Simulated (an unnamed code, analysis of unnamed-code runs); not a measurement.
## V_P-V_S in monolayer ZnPS3: energy, spin and levels

We look for the structure, spin, formation energy and gap states of neutral V_P-V_S in monolayer ZnPS3. Model: a cell of 40 host atoms with 1 P and 1 S taken out.

Main program and level: unnamed code; plane-wave PAW DFT, PBE; supercells relaxed in a periodic cell with vacuum, the primitive cell and the final single points with the Coulomb interaction cut along the normal.

### Step 1. The structure

The cell holds 38 atoms: 8 Zn, 7 P and 23 S. Cell: a = 12.024 Å, b = 12.024 Å, c = 33.000 Å, α = 90.0°, β = 90.0°, γ = 120.0°. It derives from ZnPS3 (ZnPS3 monolayer (from C2/m)), repeated 2×2×1. Vacuum lies along c. Nearest the centre at fractional (0.749, 0.334, 0.541): S27 at 2.63 Å, S28 at 2.63 Å, P23 at 2.66 Å, Zn22 at 2.99 Å, Zn11 at 2.99 Å, S25 at 3.44 Å, S26 at 3.44 Å, S19 at 3.65 Å.

Coordinates:

```xyz
38
Lattice="12.0240 0.0004 0.0000 -6.0110 10.4136 0.0000 0.0000 0.0000 33.0000" Properties=species:S:1:pos:R:3
Zn   -0.0018    0.0011   16.5000
Zn    3.0027    1.7377   16.5000
P    -0.0022    3.4730   15.3946
P    -0.0024    3.4726   17.6054
S    -1.9847    3.4730   14.8841
S     0.9891    5.1899   14.8843
S     0.9890    1.7560   14.8841
S    -0.9936    5.1896   18.1159
S    -0.9937    1.7557   18.1157
S     1.9801    3.4726   18.1159
Zn   -3.0073    5.2079   16.5000
Zn   -0.0028    6.9445   16.5000
P    -3.0077    8.6798   15.3946
P    -3.0079    8.6794   17.6054
S    -4.9902    8.6798   14.8841
S    -2.0164   10.3967   14.8843
S    -2.0165    6.9628   14.8841
S    -3.9991   10.3964   18.1159
S    -3.9992    6.9626   18.1157
S    -1.0254    8.6794   18.1159
Zn    6.0102    0.0013   16.5000
Zn    9.0147    1.7379   16.5000
P     6.0098    3.4732   15.3946
S     4.0273    3.4732   14.8841
S     7.0011    5.1901   14.8843
S     7.0010    1.7562   14.8841
S     5.0184    5.1898   18.1159
S     5.0183    1.7559   18.1157
Zn    3.0046    5.2081   16.5000
Zn    6.0092    6.9447   16.5000
P     3.0043    8.6800   15.3946
P     3.0041    8.6796   17.6054
S     1.0217    8.6800   14.8841
S     3.9956   10.3969   14.8843
S     3.9955    6.9630   14.8841
S     2.0129   10.3966   18.1159
S     2.0128    6.9627   18.1157
S     4.9866    8.6796   18.1159
```

The cell's shortest repeat is 12.0 Å.

### Step 2. The perfect sheet

One layer is cut from the bulk crystal and relaxed, atoms and in-plane cell, with the Coulomb interaction cut along the normal so that the layer doesn't feel its images.

The input, cell/input.yaml:

```yaml
crystal:
  lattice:
    - [6.01046, 0.0, 0.0]
    - [-3.004907, 5.205398, 0.0]
    - [0.0, 0.0, 27.233791]
  atoms:
    - { symbol: Zn, position: [0.0, 0.0, 0.5] }
    - { symbol: Zn, position: [0.666082, 0.333918, 0.5] }
    - { symbol: P, position: [0.3328634, 0.6667814, 0.459407] }
    - { symbol: P, position: [0.3332186, 0.6671366, 0.540593] }
    - { symbol: S, position: [0.00408, 0.666914, 0.4406291] }
    - { symbol: S, position: [0.6618726, 0.9957906, 0.4406832] }
    - { symbol: S, position: [0.332996, 0.337998, 0.4406291] }
    - { symbol: S, position: [0.333086, 0.99592, 0.5593709] }
    - { symbol: S, position: [0.0042094, 0.3381274, 0.5593168] }
    - { symbol: S, position: [0.662002, 0.667004, 0.5593709] }
  periodic: [true, true, false]
basis:
  ecutwfc: 420
  xc_grid: 2
hamiltonian:
  xc: pbe
kpoints:
  mp_grid: { grid: [7, 7, 1] }
scf:
  occupations: { method: fermi_dirac, width: 0.02 }
  max_iter: 80
relax:
  f_tol: 0.005
  max_steps: 60
  cell: {}
output:
  forces: true
checkpoint:
  write: "../cell.run"
  compress: false
  write_wavefunctions: false
  write_every: 100000
```

Launch:

```console
$ dft run input.yaml --threads 4 --pin off --max-ram 9420MiB --backend cpu --events-out ev --progress --plain --runs-dir out
```

Numbers of over 12 decimals in the logs are rounded to 6 here.

What it wrote:

```text
[... repeated set-up lines and file paths are left out, and long positions are rounded to six places ...]
Warning: crystal.periodic: the lattice vector that does not repeat stood 0.000° off the slab's normal, 27.234 Å along it as the deck builds it. [...]
crystal.periodic: the lattice vector that does not repeat stood 0.000° off the slab's normal, 27.234 Å along it as the deck builds it. [...]
Engine: dft, aarch64-unknown-linux-gnu
Pseudopotentials: kind: paw
Pseudopotential: Zn, paw, valence charge 12, recommended cutoff 420 eV (normal), Zn.paw
Pseudopotential: P, paw, valence charge 5, recommended cutoff 420 eV (normal), P.paw
Pseudopotential: S, paw, valence charge 6, recommended cutoff 420 eV (normal), S.paw
Functional definition: PBE
  parameter kappa = 0.804
  parameter beta = 0.066725
  exchange = pbe_x(kappa = kappa, mu = beta*pi^2/3)
  correlation = pbe_c(beta = beta)
Crystal: 10 atoms, lattice volume = 946.977 Å³
Basis set: ecut = 420 eV, 18479 PW (Γ), exchange–correlation on 90×90×432 points (8 copies of the dense FFT grid, shifted against one another)
Bands: 45, of which v1, the nominal top of the filled ones, is band 35 counted from 1 (34 counted from 0)
Symmetry: 4 space group operations
Space group: C2/m (ITA 12), of the structure as read, at distance tolerance 9.8e-5 Å
k-points: 16 of 49
Non-local potential: Zn, projectors of the file, l = 0: 2, l = 1: 2, l = 2: 3, l = 3: 1
Non-local potential: P, projectors of the file, l = 0: 2, l = 1: 2, l = 2: 2
Non-local potential: S, projectors of the file, l = 0: 2, l = 1: 2, l = 2: 2
PAW form: soft (Blöchl's): semilocal exchange-correlation on the pseudo side does not see the compensation charge
PAW one-centre angular grid: Zn, 590 points (default); XC on 64 Gauss nodes
PAW one-centre angular grid: P, 110 points (default); XC on 64 Gauss nodes
PAW one-centre angular grid: S, 110 points (default); XC on 64 Gauss nodes
Initial density: superposition of atomic densities (neutral atoms: chi_scale 0, normalization atom), corrected by the library's trained network
Initial wavefunctions: pseudopotential atomic-orbital guess
Functional: x = pbe(κ = 0.804, μ = 0.219515), c = pbe(β = 0.066725)
SCF iter   1: F=—  HF=-13565.896837 eV  |F-HF|=—  |Δ(HF+E_count)|=         —  Δρ=6.49e-4  dr2=7.33e-3  ethr=1.77e-3  ⟨swp⟩=16.4  Hψ=5392  notcnv=0
preconditioner: auto → Resta (q_TF=auto, 1.767 Å⁻¹)  ε∞=2.0  [insulator: Δε(μ)=2.189 eV  Ē_g=9.980 eV  σ=0.020 eV  W_gap=1.00  n_scr=94 (ndim 8)  ℏωp=10.1 eV  f_vac=0.762  D(μ)=0.00/eV (n_scr^D=0)  ε∞_Penn≈2.0  vacuum switching on, ρ_ref=7.2e-3 e/Å³]
SCF iter   2: F=—  HF=-13565.895698 eV  |F-HF|=—  |Δ(HF+E_count)|=   1.14e-3  Δρ=3.95e-4  dr2=1.86e-3  ethr=1.05e-5  ⟨swp⟩=4.2  Hψ=2298  notcnv=0  defer=54
[...]
basis re-selected at this cell: Δ(F+E_penalty+E_count) = -1.931e-5 eV, ΔP = +0.000 N/m vs the last step (what re-selecting the basis moved, of the pressure what is left beyond the Pulay correction that the steps carried, after the strain that the cell walked [...]
SCF converged after 6 iterations
Free energy (F): -13565.899082 eV
Harris-Foulkes:  -13565.899082 eV  (|F-HF|=2.55e-9)
Internal energy: -13565.899082 eV  (E = F + TS)
E sigma→0 (E₀):  -13565.899082 eV
Fermi energy:    -5.078889 eV
--- Per-component energies (eV) ---
  E_band       = -839.128126
  E_kinetic    = 1045.387721
  E_local      = -90022.257973  (includes V_loc(G=0)·N_el)
  E_nonlocal   = 1471.974221
  E_hartree    = 44131.581124
  E_xc         = -978.192796
  E_vxc        = -747.620052  (∫ρ·V_xc dr)
  E_paw        = -8402.481382  (= ΣΔE_a)
  E_vpaw       = -849.773812  (= ΣTr[D̂ρ^β])
  E_aug_tail   = -0.000733  (compensation charges beyond the density's cutoff)
  E_ewald      = 39188.090735
  E_smearing   = -0.000000  (= −TS)
  E_closure    = -0.000000  (closes the sum)
  Σ components = -13565.899082   (vs F -13565.899082, Δ=0.00e0)
--- Forces (eV/Å), atoms counted from 1 ---
  atom   1  Zn    -0.00179601     0.00103700     0.00000000
  atom   2  Zn     0.00179601    -0.00103700    -0.00000000
  atom   3  P     -0.00025929    -0.00044907     0.00217746
  atom   4  P      0.00025929     0.00044907    -0.00217746
  atom   5  S      0.00042035    -0.00021946    -0.00049534
  atom   6  S      0.00028554     0.00049454     0.00030332
  atom   7  S     -0.00040021     0.00025433    -0.00049534
  atom   8  S      0.00040021    -0.00025433     0.00049534
  atom   9  S     -0.00028554    -0.00049454    -0.00030332
  atom  10  S     -0.00042035     0.00021946     0.00049534
  max |Σ_I F_I| component: 0.00e0 eV/Å
--- 2D stress c σ (N/m, compression-positive) ---
        0.000905      -0.000945      -0.000000
       -0.000945      -0.000186       0.000000
       -0.000000       0.000000       0.000000
  P = ½ c Tr σ = 0.0004 N/m
--- Relaxed structure (4 steps of the walk, 4 accepted, 1 SCFs on fresh bases) ---
  F+E_penalty+E_count = -13565.89908230 eV   max|allowed force component| = 2.177e-3 eV/Å   (the final SCF, on the basis selected at the relaxed cell)
  cell:  # Å, volume = 947.4955 Å³
    - [6.011995, 0.00019323, 0]
    - [-3.005507, 5.206823, 0]
    - [0, 0, 30.267579]
  atoms:
    - { symbol: Zn, position: [-0.000204, 0.000204, 0.449884] }
    - { symbol: Zn, position: [0.666286, 0.333714, 0.449884] }
    - { symbol: P, position: [0.333080, 0.666998, 0.413362] }
    - { symbol: P, position: [0.333002, 0.666920, 0.486406] }
    - { symbol: S, position: [0.003320, 0.667009, 0.396496] }
    - { symbol: S, position: [0.662803, 0.996721, 0.396504] }
    - { symbol: S, position: [0.333091, 0.337238, 0.396496] }
    - { symbol: S, position: [0.332991, 0.996680, 0.503272] }
    - { symbol: S, position: [0.003279, 0.337197, 0.503263] }
    - { symbol: S, position: [0.662762, 0.666909, 0.503272] }
```

The job ended after 72 s (4 threads of Arm Neoverse V1, shared host; peak memory 1.8 GiB).

The in-plane vectors went from 6.010 and 6.010 Å, as in the bulk, to 6.012 and 6.012 Å; the layer is 3.23 Å thick between its outer atoms.

### Step 3. Does the sheet stay flat and symmetric?

The defect-free supercell is relaxed from atoms displaced by 0.08 Å at random. A buckling or a charge-density wave of the sheet itself would otherwise be counted to the defect.

The input, pristine.relax/input.yaml:

```yaml
crystal:
  lattice:
    - [12.02398906, 0.0003864593, 0.0]
    - [-6.0110136695, 10.4136462264, 0.0]
    - [0.0, 0.0, 15.0]
  atoms:
    - { symbol: Zn, position: [-0.0001021744, 0.0001021744, 0.5] }
    - { symbol: Zn, position: [0.3331431744, 0.1668568256, 0.5] }
    - { symbol: P, position: [0.1665401339, 0.3334991339, 0.426304198] }
    - { symbol: P, position: [0.1665008661, 0.3334598661, 0.573695802] }
[... 30 atom lines left out ...]
    - { symbol: S, position: [0.5016599612, 0.8335042883, 0.3922714022] }
    - { symbol: S, position: [0.831401313, 0.998360313, 0.3922885452] }
    - { symbol: S, position: [0.6665452883, 0.6686189612, 0.3922714022] }
    - { symbol: S, position: [0.6664957117, 0.9983400388, 0.6077285978] }
    - { symbol: S, position: [0.501639687, 0.668598687, 0.6077114548] }
    - { symbol: S, position: [0.8313810388, 0.8334547117, 0.6077285978] }
basis:
  ecutwfc: 420
  xc_grid: 2
hamiltonian:
  xc: pbe
kpoints:
  mp_grid: { grid: [1, 1, 1] }
scf:
  occupations: { method: fermi_dirac, width: 0.01 }
  max_iter: 80
output:
  forces: true
relax:
  f_tol: 0.015
  max_steps: 100
  random_displacement: { amplitude: 0.08, seed: 7485 }
```

What it wrote:

```text
[...]
Crystal: 40 atoms, lattice volume = 1878.238 Å³
Basis set: ecut = 420 eV, 36561 PW (Γ), exchange–correlation on 162×162×216 points (8 copies of the dense FFT grid, shifted against one another)
Bands: 180, of which v1, the nominal top of the filled ones, is band 140 counted from 1 (139 counted from 0)
Symmetry: 1 space group operations
k-points: 1
[...]
SCF iter   1: F=—  HF=-54261.624659 eV  |F-HF|=—  |Δ(HF+E_count)|=         —  Δρ=1.37e-3  dr2=7.83e-2  ethr=1.77e-3  ⟨swp⟩=10.0  Hψ=1056  notcnv=0  defer=10
[...]
SCF iter   6: F=-54261.634827 eV  HF=-54261.634825 eV  |F-HF|=2.15e-6  |Δ(HF+E_count)|=   4.49e-6  Δρ=1.35e-5  dr2=2.65e-6  ethr=2.01e-9  ⟨swp⟩=5.0  Hψ=711  notcnv=0
SCF 1 converged in 6 iterations: F = -54261.634827 eV  dr2 = 2.65e-6
[...]
- { symbol: Zn, position: [-0.000121, 0.499980, 0.500342] }
    - { symbol: Zn, position: [0.333128, 0.666263, 0.500372] }
    - { symbol: P, position: [0.166468, 0.833110, 0.426553] }
    - { symbol: P, position: [0.166318, 0.832950, 0.574224] }
    - { symbol: S, position: [0.001430, 0.833219, 0.392551] }
    - { symbol: S, position: [0.331610, 0.998339, 0.392926] }
[...]
- { symbol: Zn, position: [0.499658, -0.000422, 0.500509] }
    - { symbol: Zn, position: [0.832996, 0.166520, 0.500103] }
    - { symbol: P, position: [0.666296, 0.332965, 0.426378] }
    - { symbol: P, position: [0.666499, 0.333130, 0.574043] }
[...]
- { symbol: Zn, position: [0.499879, 0.499455, 0.500170] }
    - { symbol: Zn, position: [0.833077, 0.666457, 0.499676] }
    - { symbol: P, position: [0.666240, 0.833062, 0.426122] }
    - { symbol: P, position: [0.666482, 0.833016, 0.573787] }
[...]
- { symbol: S, position: [0.666254, 0.667967, 0.392206] }
    - { symbol: S, position: [0.666480, 0.998097, 0.607794] }
    - { symbol: S, position: [0.501494, 0.667847, 0.607725] }
    - { symbol: S, position: [0.831754, 0.833101, 0.607376] }
[key lines of the parts left out:]
SCF converged after 7 iterations
Free energy (F): -54263.066104 eV
Fermi energy:    -0.205067 eV
```

The job ended after 34 s (4 threads; peak memory 1.5 GiB).

At the zone centre alone the symmetric supercell lies within 14 meV an atom of the primitive cell's dense mesh.

It ends 0.002 eV below the symmetric cell, so the symmetric sheet is kept as the host.

### Step 4. Band edges against the vacuum level

With the interaction cut along the normal, the potential far from the sheet is the zero of energy, so band edges and defect states of different cells share one scale, as long as a cell has no dipole along the normal.

The input, host/input.yaml:

```yaml
crystal:
  lattice:
    - [6.01199453, 0.0001932297, 0.0]
    - [-3.0055068347, 5.2068231132, 0.0]
    - [0.0, 0.0, 33.0]
  atoms:
    - { symbol: Zn, position: [-0.0002043488, 0.0002043488, 0.5] }
    - { symbol: Zn, position: [0.6662863488, 0.3337136512, 0.5] }
    - { symbol: P, position: [0.3330802678, 0.6669982678, 0.4665019082] }
    - { symbol: P, position: [0.3330017322, 0.6669197322, 0.5334980918] }
    - { symbol: S, position: [0.0033199224, 0.6670085765, 0.4510324555] }
    - { symbol: S, position: [0.662802626, 0.996720626, 0.4510402478] }
    - { symbol: S, position: [0.3330905765, 0.3372379224, 0.4510324555] }
    - { symbol: S, position: [0.3329914235, 0.9966800776, 0.5489675445] }
    - { symbol: S, position: [0.003279374, 0.337197374, 0.5489597522] }
    - { symbol: S, position: [0.6627620776, 0.6669094235, 0.5489675445] }
  periodic: [true, true, false]
basis:
  ecutwfc: 420
  xc_grid: 2
hamiltonian:
  xc: pbe
kpoints:
  mp_grid: { grid: [2, 2, 1] }
  band_path: { path: [VBM, CBM], npoints: 1 }
scf:
  occupations: { method: fixed }
  max_iter: 80
output:
  forces: true
  eigenvalues: true
  write_potential: true
  volumetric_format: npy
```

What it wrote:

```text
[...]
Crystal: 10 atoms, lattice volume = 1033.031 Å³
Basis set: ecut = 420 eV, 20073 PW (Γ), exchange–correlation on 90×90×450 points (8 copies of the dense FFT grid, shifted against one another)
Bands: 45, of which v1, the nominal top of the filled ones, is band 35 counted from 1 (34 counted from 0)
Symmetry: 4 space group operations
[...]
k-points: 3 of 4
[...]
SCF iter   1: F=—  HF=-13565.766021 eV  |F-HF|=—  |Δ(HF+E_count)|=         —  Δρ=8.73e-4  dr2=1.55e-2  ethr=1.77e-3  ⟨swp⟩=7.3  Hψ=706  notcnv=0  defer=24
[...]
SCF iter   8: F=-13565.766090 eV  HF=-13565.766090 eV  |F-HF|=2.39e-8  |Δ(HF+E_count)|=   4.71e-8  Δρ=7.99e-7  dr2=9.82e-9  ethr=1.43e-10  ⟨swp⟩=32.3  Hψ=1827  notcnv=0
SCF 1 converged in 8 iterations: F = -13565.766090 eV  dr2 = 9.82e-9
[...]
NSCF: frozen V_eff on 13 k-points
[...]
SCF converged after 8 iterations
Free energy (F): -13565.766090 eV
[...]
Internal energy: -13565.766090 eV  (E = F + TS)
E sigma→0 (E₀):  -13565.766090 eV
Fermi energy:    -6.352732 eV
[...]
--- Forces (eV/Å), atoms counted from 1 ---
  atom   1  Zn    -0.00173592     0.00100230     0.00000000
  atom   2  Zn     0.00173592    -0.00100230     0.00000000
  atom   3  P     -0.00023543    -0.00040775    -0.03895941
  atom   4  P      0.00023543     0.00040775     0.03895941
  atom   5  S     -0.04876190    -0.00017267     0.00795440
  atom   6  S      0.02484177     0.04302412     0.00886608
  atom   7  S      0.02422878    -0.04231688     0.00795440
  atom   8  S     -0.02422878     0.04231688    -0.00795440
  atom   9  S     -0.02484177    -0.04302412    -0.00886608
  atom  10  S      0.04876190     0.00017267    -0.00795440
  max |Σ_I F_I| component: 6.94e-18 eV/Å
--- Band table (eV) ---
[...]
[... further k-points left out ...]
  ° read free of the cell's end (the report's vacuum.weakly_bound_levels)
```

Wall time 27 s (4 threads); peak memory 1.4 GiB.

The column dr2 measures how far the density is from self-consistency, as an energy; F and HF (Harris–Foulkes) agree once it is small.

The band edges were searched for over the zone, on the density of this mesh. The valence top lies 6.09 eV and the conduction bottom 4.01 eV below the vacuum level: a gap of 2.08 eV.

(Part 1 of 3 ends here.)

[Logs are printed without paths, hosts, clocks, repeated set-up lines and the standing remarks that a program may print on its own settings, such as how far it seeks lower states.]

[Hosts, paths, dates, database ids (printed as entryN), source tags and the programs' standing remarks are cut or masked in the printed files.]

[Maps of the electrostatic potential energy from the unnamed code leave out the sawtooth potential of an applied field or a dipole correction, so their vacuum need not be flat.]
